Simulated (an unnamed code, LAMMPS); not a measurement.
# How settings change the result for ionic liquid BMIM+ acetate with water at 450 K (131 atoms)

One fixed geometry of ionic liquid BMIM+ acetate with water at 450 K (131 atoms) is solved on a ladder of settings. A setting counts as converged where the r.m.s. difference of forces stays under 1 % of the r.m.s. force.

Calculated with the unnamed code; Kohn-Sham DFT, PBE+D4, PAW (set soft_2), plane waves.

Report form: the programs' logs are mostly left out.

### 1. The starting structure

The cell holds 131 atoms: 40 C, 8 N, 74 H and 9 O. Its edges and angles: a = 10.890 Å, b = 10.890 Å, c = 10.890 Å, α = 90.0°, β = 90.0°, γ = 90.0°. 4 BMIM+, 4 acetate, 1 H2O placed at random, at 1.04 g/cm³; overlaps pushed apart, then 10 ps at 700 K with MMFF94 bonds, angles, torsions, charges and radii (Halgren, J. Comput. Chem. 17, 490 (1996)) in harmonic and 12-6 forms; SPC/E water (Berendsen, Grigera and Straatsma, J. Phys. Chem. 91, 6269 (1987)); charges of ions scaled by 0.8. Snapshot after 30 ps at 450 K and fixed volume.

Before any run, some limits are plain. The network of contacts between molecules at the start is that of the classical potential that made the cell, and needn't be the one that DFT or experiment would give. The density was typed from a rule of thumb and may lie off the real one at this temperature. Only the Γ point is sampled in the main run, in a cell whose shortest periodic width is 11 Å.

### 2. The classical run that made the cell

A classical potential makes the cell.

This step: classical MD, MMFF94 bonds, angles, torsions, charges and radii (Halgren, J. Comput. Chem. 17, 490 (1996)) in harmonic and 12-6 forms; SPC/E water (Berendsen, Grigera and Straatsma, J. Phys. Chem. 91, 6269 (1987)); charges of ions scaled by 0.8 (LAMMPS 22 Jul 2025 - Update 4).

Contents of in.lmp:

```
# ionic liquid BMIM+ acetate with water
units real
atom_style full
boundary p p p
bond_style harmonic
angle_style harmonic
dihedral_style opls
improper_style harmonic
special_bonds lj 0 0 0.5 coul 0 0 0.75
read_data data.lmp
neigh_modify delay 0 every 1 check yes one 4000
comm_modify cutoff 12.0
timestep 0.5
thermo_style custom step time temp pe press density
thermo_modify norm yes
# push overlapping molecules apart
pair_style soft 2.6
pair_coeff * * 0.0
variable a equal ramp(1,60)
fix ad all adapt 1 pair soft a * * v_a
velocity all create 700 709229 mom yes dist gaussian
fix lim all nve/limit 0.03
fix lan all langevin 700 700 50 709230 zero yes
thermo 1000
run 3000 post no
unfix ad
pair_style lj/cut/coul/long 9.0
pair_modify mix arithmetic tail yes
pair_coeff 1 1 0.0678 3.3680   # C
pair_coeff 2 2 0.0721 3.1460   # N
pair_coeff 3 3 0.0678 3.5860   # C
pair_coeff 4 4 0.0678 3.3270   # C
pair_coeff 5 5 0.0216 2.5400   # H
pair_coeff 6 6 0.0678 3.4070   # C
# [... 22 lines left out ...]
compute msd all msd com yes
thermo 7500
fix md all nvt temp 450 450 100
run 30000 post no
print "== T450: mean square displacement over the hold $(c_msd[4]:%.2f) A^2"
unfix md
uncompute msd
write_dump all custom T450.dump id type xs ys zs modify sort id
```

The run is started by

```sh
lmp -in in.lmp -log none -nocite
```

The input also reads data.lmp (atoms, bonds and types; not printed here).

### 3. Plane-wave single point

This run is the reference for what follows, at a cutoff of 420 eV.

Contents of input.yaml:

```yaml
crystal:
  lattice:
    - [10.88953, 0.0, 0.0]
    - [0.0, 10.88953, 0.0]
    - [0.0, 0.0, 10.88953]
  atoms:
    - { symbol: C, position: [0.20244, 0.37527, 0.51558] }
    - { symbol: C, position: [0.22072, 0.24129, 0.47973] }
    - { symbol: C, position: [0.23504, 0.22243, 0.34921] }
    - { symbol: C, position: [0.24435, 0.08314, 0.32575] }
    - { symbol: "N", position: [0.27624, 0.05464, 0.19691] }
    - { symbol: C, position: [0.21457, 0.97236, 0.12621] }
    - { symbol: C, position: [0.25264, 0.98812, 0.0129] }
    - { symbol: "N", position: [0.35562, 0.0579, 0.01388] }
    - { symbol: C, position: [0.4162, 0.11827, 0.91143] }
    - { symbol: C, position: [0.36671, 0.10888, 0.12825] }
    - { symbol: H, position: [0.20475, 0.38141, 0.61631] }
    - { symbol: H, position: [0.27498, 0.43558, 0.47481] }
    - { symbol: H, position: [0.1097, 0.40318, 0.48979] }
    - { symbol: H, position: [0.148, 0.18485, 0.51809] }
    - { symbol: H, position: [0.30314, 0.22142, 0.53422] }
    - { symbol: H, position: [0.31288, 0.26677, 0.30102] }
    - { symbol: H, position: [0.15514, 0.25689, 0.30114] }
    - { symbol: H, position: [0.30833, 0.05238, 0.39197] }
    - { symbol: H, position: [0.15708, 0.04036, 0.34271] }
    - { symbol: H, position: [0.14282, 0.91858, 0.16923] }
    - { symbol: H, position: [0.23467, 0.96235, 0.91954] }
    - { symbol: H, position: [0.36841, 0.11793, 0.82856] }
    - { symbol: H, position: [0.51076, 0.08194, 0.90396] }
    - { symbol: H, position: [0.39769, 0.21536, 0.93347] }
    - { symbol: H, position: [0.42103, 0.18976, 0.15072] }
    - { symbol: C, position: [0.50049, 0.81332, 0.35643] }
    - { symbol: C, position: [0.53053, 0.88989, 0.46769] }
    - { symbol: C, position: [0.57602, 0.81639, 0.57816] }
    - { symbol: C, position: [0.6138, 0.90887, 0.6784] }
    - { symbol: "N", position: [0.68266, 0.85231, 0.77588] }
    - { symbol: C, position: [0.80254, 0.86986, 0.80239] }
    - { symbol: C, position: [0.82594, 0.81429, 0.9068] }
    [... 93 atom lines left out ...]
    - { symbol: H, position: [0.38991, 0.74738, 0.09653] }
    - { symbol: H, position: [0.3287, 0.64639, 0.98345] }
    - { symbol: H, position: [0.22765, 0.70981, 0.09122] }
    - { symbol: O, position: [0.58366, 0.32616, 0.06447] }
    - { symbol: H, position: [0.53843, 0.38623, 0.11718] }
    - { symbol: H, position: [0.59267, 0.36048, 0.97977] }
kpoints:
  mp_grid: { grid: [1, 1, 1] }
hamiltonian:
  xc: pbe
  dispersion: d4
scf:
  occupations: { method: gaussian, width: 0.025 }
output:
  forces: true
  stress: true
  populations: true
  dos:
    method: { smearing: { sigma: 0.15 } }
    de: 0.1
    projected: { site_lists: { C: [C], H: [H], "N": ["N"], O: [O] } }
  eigenvalues: true
  write_density: true
  write_potential: true
  volumetric_format: npy
  elf: true
```

The run is started by

```sh
dft run input.yaml --threads 4 --pin off --max-ram 8192MiB --backend cpu --events-out ev --progress --plain --runs-dir out
```

Elapsed: 16 s, on 4 threads of Arm Neoverse V2, shared host; peak memory 1.4 GiB; 60 s of CPU time.

Read from the output:

| Item | Value |
| --- | --- |
| free energy | -19398.9456 eV |
| free energy per atom | -148.0836 eV/atom |
| SCF cycles | 11 |
| pressure | 3.42 GPa |
| r.m.s. force component | 1.187 eV/Å |
| longest force | 7.267 eV/Å |
| Fermi energy | 1.899 eV |
| gap (highest filled to lowest empty level) | 1.95 eV |
| spilling of the projection | 0.01355 |

The r.m.s. force component of 1.2 eV/Å and the pressure of 3.4 GPa set the scale for the differences below.

### 4. K-mesh 2×2×2

A denser mesh tests the sampling of the Brillouin zone.

input.yaml, the sections that differ from step 3:

```yaml
kpoints:
  mp_grid: { grid: [2, 2, 2] }
output:
  forces: true
  stress: true
  populations: true
  dos:
    method: { smearing: { sigma: 0.1 } }
    de: 0.1
    projected: { site_lists: { C: [C], H: [H], "N": ["N"], O: [O] } }
  eigenvalues: true
# crystal, hamiltonian, scf: as in step 3
```

The job ended after 1.9 min (4 threads; peak memory 7 GiB; 7.7 min of CPU time).

Forces differ from the reference by 3.1 meV/Å r.m.s., 0.26 % of their size, well within a tolerance of 1 %; the energy by +0.16 meV/atom and the gap by -0.037 eV. It took 1.9 min and 11 cycles; the reference's time can't be set against it, since the two runs asked for unlike analyses.

### 5. Charge -1 (spin polarised)

One electron is added with the atoms held, which probes the frontier levels; spin is allowed. Besides, the occupations change to fermi-dirac smearing of 0.025 eV.

input.yaml, the sections that differ from step 4:

```yaml
total_charge: -1
kpoints:
  mp_grid: { grid: [1, 1, 1] }
scf:
  occupations: { method: fermi_dirac, width: 0.025 }
  lower_state_search: "off"
output:
  forces: true
  stress: true
  populations: true
  dos:
    method: { smearing: { sigma: 0.08 } }
    de: 0.1
    projected: { site_lists: { C: [C], H: [H], "N": ["N"], O: [O] } }
  eigenvalues: true
  write_density: true
  write_potential: true
  volumetric_format: npy
magnetization:
  spin_polarized: true
# crystal, hamiltonian: as in step 4
```

It took 44 s on 4 threads; peak memory 2.3 GiB.

The program notes that spin was on with no starting moments.

Keys that differ from the reference: magnetization.spin_polarized = true, scf.lower_state_search = "off", scf.occupations.method = "fermi_dirac" and total_charge = -1.

Forces differ from the reference by 186 meV/Å r.m.s., 16 % of their size. It took 44 s and 31 cycles; the reference's time can't be set against it, since the two runs asked for unlike analyses. The charged cell sits on a uniform background, and 3 levels, counted over both spins, are partly filled, with a moment of 0.99 μB; smearing, self-interaction or a start without moments can each leave the charge so.

Numbers from this run:

```yaml
free_energy: -19395.8413 eV
free_energy_per_atom: -148.0599 eV/atom
scf_cycles: 31
pressure: 3.563 GPa
r_m_s_force_component: 1.181 eV/Å
longest_force: 7.378 eV/Å
fermi_energy: 3.417 eV
levels_partly_filled_by_over_2_per_cent: 3
total_moment: 0.9925 μB
absolute_moment: 1.101 μB
spilling_of_the_projection: 0.01354
```

Length of the force by element and coordination:

| element | coordination | atoms | mean length of the force (eV/Å) | spread | least | most |
| --- | --- | --- | --- | --- | --- | --- |
| C | all | 40 | 2.38 | 1.19 | 0.396 | 6.00 |
| C | 3 | 16 | 2.80 | 1.34 | 0.569 | 6.00 |
| C | 4 | 24 | 2.10 | 0.981 | 0.396 | 3.50 |
| H | all | 74 | 1.14 | 0.788 | 0.241 | 3.94 |
| N | all | 8 | 2.37 | 0.746 | 1.47 | 3.90 |
| O | all | 9 | 2.10 | 1.96 | 0.461 | 7.38 |
| O | 1 | 8 | 2.25 | 2.03 | 0.461 | 7.38 |
| O | 2 | 1 | 0.894 | 0 | 0.894 | 0.894 |

Löwdin charges by element and coordination (they lack the spilled electrons, 0.034 e an atom on average):

| element | coordination | atoms | mean charge (e) | spread | least | most |
| --- | --- | --- | --- | --- | --- | --- |
| C | all | 40 | -0.162 | 0.293 | -0.554 | 0.570 |
| C | 3 | 16 | 0.107 | 0.268 | -0.100 | 0.570 |
| C | 4 | 24 | -0.341 | 0.123 | -0.554 | -0.165 |
| H | all | 74 | 0.201 | 0.039 | 0.139 | 0.381 |
| N | all | 8 | 0.0436 | 0.0235 | 0.0146 | 0.0916 |
| O | all | 9 | -0.588 | 0.0704 | -0.779 | -0.538 |
| O | 1 | 8 | -0.564 | 0.0214 | -0.609 | -0.538 |
| O | 2 | 1 | -0.779 | 0 | -0.779 | -0.779 |

States in the cell by windows of 1 eV, zero at the Fermi level; the larger projections on atomic orbitals stand beside the total:

| from (eV) | to (eV) | total up | total down | C p | H s | O p | N p |
| --- | --- | --- | --- | --- | --- | --- | --- |
| -10 | -9 | 18.1 | 18.1 | 19.5 | 7.9 | 1.7 | 4.7 |
| -9 | -8 | 19.2 | 19.4 | 20.9 | 8.0 | 5.8 | 1.9 |
| -8 | -7 | 15.4 | 15.3 | 16.7 | 7.9 | 3.8 | 0.9 |
| -7 | -6 | 16.2 | 16.3 | 16.4 | 8.9 | 4.9 | 1.6 |
| -6 | -5 | 7.3 | 7.1 | 6.6 | 2.4 | 1.8 | 3.3 |
| -5 | -4 | 4.3 | 4.5 | 5.1 | 0.1 | 3.1 | 0.3 |
| -4 | -3 | 7.3 | 7.3 | 1.2 | 0.2 | 12.8 | 0.0 |
| -3 | -2 | 4.2 | 4.2 | 0.6 | 0.2 | 7.3 | 0.0 |
| -2 | -1 | 0.0 | 0.0 | 0.0 | 0.0 | 0.0 | 0.0 |
| -1 | 0 | 0.7 | 0.0 | 0.4 | 0.1 | 0.0 | 0.2 |
| 0 | 1 | 6.1 | 6.8 | 6.8 | 1.5 | 0.0 | 2.7 |
| 1 | 2 | 9.2 | 9.2 | 5.3 | 5.3 | 0.3 | 0.7 |
| 2 | 3 | 14.0 | 14.0 | 6.6 | 7.8 | 2.0 | 0.4 |
| 3 | 4 | 15.4 | 15.3 | 6.7 | 7.8 | 0.8 | 0.5 |
| 4 | 5 | 16.7 | 16.6 | 7.0 | 8.2 | 0.3 | 0.7 |

The curve was stored every 0.10 eV, coarse against its broadening of 0.08 eV, so these counts are rough.

Between -26 and -10 eV lie 142 more states.

The levels nearest the highest filled one (over half full), pooled over k-points and spins:

| level less the highest filled one (eV) | occupation |
| --- | --- |
| -2.88 | 1 |
| -2.81 | 1 |
| -2.81 | 1 |
| -2.65 | 1 |
| -2.65 | 1 |
| 0 | 0.747 |
| 0.0597 | 0.213 |
| 0.111 | 0.034 |
| 0.167 | 0.004 |
| 0.172 | 0.003 |
| 0.256 | 0 |
| 0.330 | 0 |

Spin density in the ab plane at fractional z = 0.210, with atoms of N and H and C and O within 0.2 Å of it.

Ten even steps from '_' (-0.15 × 1e-2 e/Å³) to '@' (7.60 × 1e-2 e/Å³), each cell a mean:
```
________________....__________________________________________
______________________________________________________________
______________________________________________________________
______________________________________________________________
______________________________________________________________
______________________________________________________________
______________________________________________________________
______________________________________________________________
______________________________________________________________
______________________________________________________________
______________________________________________________________
______________________________________________________________
______________________________________________________________
______________________________________________________________
______________________________________________________________
______________________________________________________________
______________________________________________________________
______________________________________________________________
______________________________________________________________
______________________________________________________________
__________________________....________________________________
____________::++++______::::....______________________________
____________..==**@@::__..::..________________________________
________________==@@--________________________________________
```
Columns run along a (10.9 Å), rows up along b (10.9 Å). Atoms in or near the plane, at fractional coordinates: N at (0.28, 0.05), H at (0.81, 0.48), H at (0.99, 0.60), C at (0.75, 0.00), O at (0.88, 0.84).

Electrostatic potential energy in the ab plane at fractional z = 0.210, with atoms of N and H and C and O within 0.2 Å of it. With pseudopotentials it is smooth inside the atoms' cores, unlike the true potential.

Ten even steps from '_' (-33 eV) to '@' (7 eV), each cell a mean:
```
@@@@@@@@%%%%######%%@@@@@@@@@@@@@@@@@@@@%%**..__..==::..++%%@@
@@@@@@%%**##%%%%%%@@@@@@@@@@@@@@@@@@@@@@%%####**##**..__--%%@@
@@@@@@%%##%%%%@@@@@@@@@@@@@@@@%%%%@@@@@@@@@@@@@@@@##..__::%%@@
@@@@@@@@%%@@@@@@@@@@@@@@@@@@%%%%%%@@@@@@@@@@@@@@@@**______**@@
@@@@@@%%%%@@@@@@@@@@@@@@@@@@@@@@@@@@@@@@@@@@@@@@@@%%--..--%%@@
@@@@%%%%%%@@@@@@@@@@@@@@@@@@@@@@@@@@@@@@@@@@@@@@@@@@@@%%@@@@@@
@@@@@@%%@@@@@@@@@@@@@@@@@@@@@@@@@@@@@@@@@@@@@@@@@@@@@@@@@@@@@@
%%@@@@@@@@@@@@@@@@@@@@@@@@@@@@@@@@@@@@@@@@@@@@@@@@@@@@@@@@@@%%
++%%@@@@@@@@@@@@@@@@@@%%@@@@@@@@@@@@@@@@@@@@@@@@@@@@@@@@%%%%++
::##@@@@@@@@@@@@**++**##%%@@@@@@@@@@@@@@@@@@@@@@@@@@@@%%%%##..
##%%@@@@@@@@@@++____..**%%@@@@@@@@@@@@@@@@%%%%%%%%%%%%%%%%%%##
@@@@@@@@@@@@@@**..__==%%@@@@@@@@@@@@@@@@@@%%%%##**++##%%%%%%%%
@@@@@@@@@@@@@@@@%%%%@@@@@@@@@@@@@@@@@@@@@@@@%%##==..**%%@@@@@@
@@@@@@@@@@@@@@@@@@@@@@@@@@@@@@@@@@@@@@@@@@@@%%%%####%%%%@@@@@@
@@@@@@@@@@@@@@@@@@@@@@@@@@@@@@@@@@@@@@@@@@@@@@@@@@@@@@@@@@@@@@
@@@@@@@@@@@@@@@@@@@@@@@@@@@@@@@@@@@@@@@@@@@@%%%%@@@@@@@@@@@@@@
@@@@@@@@@@@@@@@@@@@@@@@@@@@@@@@@@@@@@@@@@@@@%%%%%%@@@@@@@@@@@@
@@@@@@@@@@@@@@@@@@@@@@@@@@@@@@@@@@@@@@@@@@@@%%%%@@@@@@@@@@@@@@
@@@@@@@@@@@@@@@@@@@@@@@@%%%%%%@@@@@@@@@@@@@@@@@@@@@@@@@@@@@@@@
@@@@@@@@@@@@@@@@@@@@%%%%%%%%%%@@@@@@@@@@@@@@@@@@@@@@@@@@@@@@@@
@@@@@@@@@@@@@@%%########%%%%@@@@@@@@@@@@@@@@@@@@@@@@@@@@@@@@@@
@@@@@@@@@@@@%%==....++##%%%%@@@@@@@@@@@@@@@@%%%%%%@@@@@@@@@@@@
@@@@@@@@@@%%##..____--##%%@@@@@@@@@@@@@@@@%%++--==##@@@@@@@@@@
@@@@@@@@@@%%##==..::**%%@@@@@@@@@@@@@@@@%%**______==##%%%%@@@@
```
Columns run along a (10.9 Å; values clipped at the 3rd and 97th percentile), rows up along b (10.9 Å). Atoms in or near the plane, at fractional coordinates: N at (0.28, 0.05), H at (0.81, 0.48), H at (0.99, 0.60), C at (0.75, 0.00), O at (0.88, 0.84).

### 6. Functional BLYP+D4

BLYP pairs Becke exchange with LYP correlation, a common choice for molecules and liquids; it tends to underbind solids. Besides, the parameters of the dispersion term change with the functional.

This step: Kohn-Sham DFT, BLYP+D4, PAW (set soft_2), plane waves (unnamed code).

input.yaml, the sections that differ from step 5:

```yaml
hamiltonian:
  xc: blyp
  dispersion: d4
scf:
  occupations: { method: gaussian, width: 0.025 }
output:
  forces: true
  stress: true
  populations: true
  dos:
    method: { smearing: { sigma: 0.08 } }
    de: 0.1
    projected: { site_lists: { C: [C], H: [H], "N": ["N"], O: [O] } }
  eigenvalues: true
# crystal, kpoints: as in step 5
# total_charge: removed
# magnetization: removed
```

Wall time 17 s (4 threads); peak memory 1.4 GiB.

Forces differ from the reference by 123 meV/Å r.m.s., 10 % of their size; the pressure by +0.035 GPa and the gap by +0.031 eV.

(Part 1 of 3 ends here.)

[Logs are printed without paths, hosts, clocks, repeated set-up lines and the standing remarks that a program may print on its own settings, such as how far it seeks lower states.]

[Hosts, paths, dates, database ids (printed as entryN), source tags and the programs' standing remarks are cut or masked in the printed files.]

[The MMFF94 radii named for the starting cell were scaled by 0.96; in molecules described by MMFF94, hydrogen bound to N, O or S took a small fixed 12-6 site in their place.]
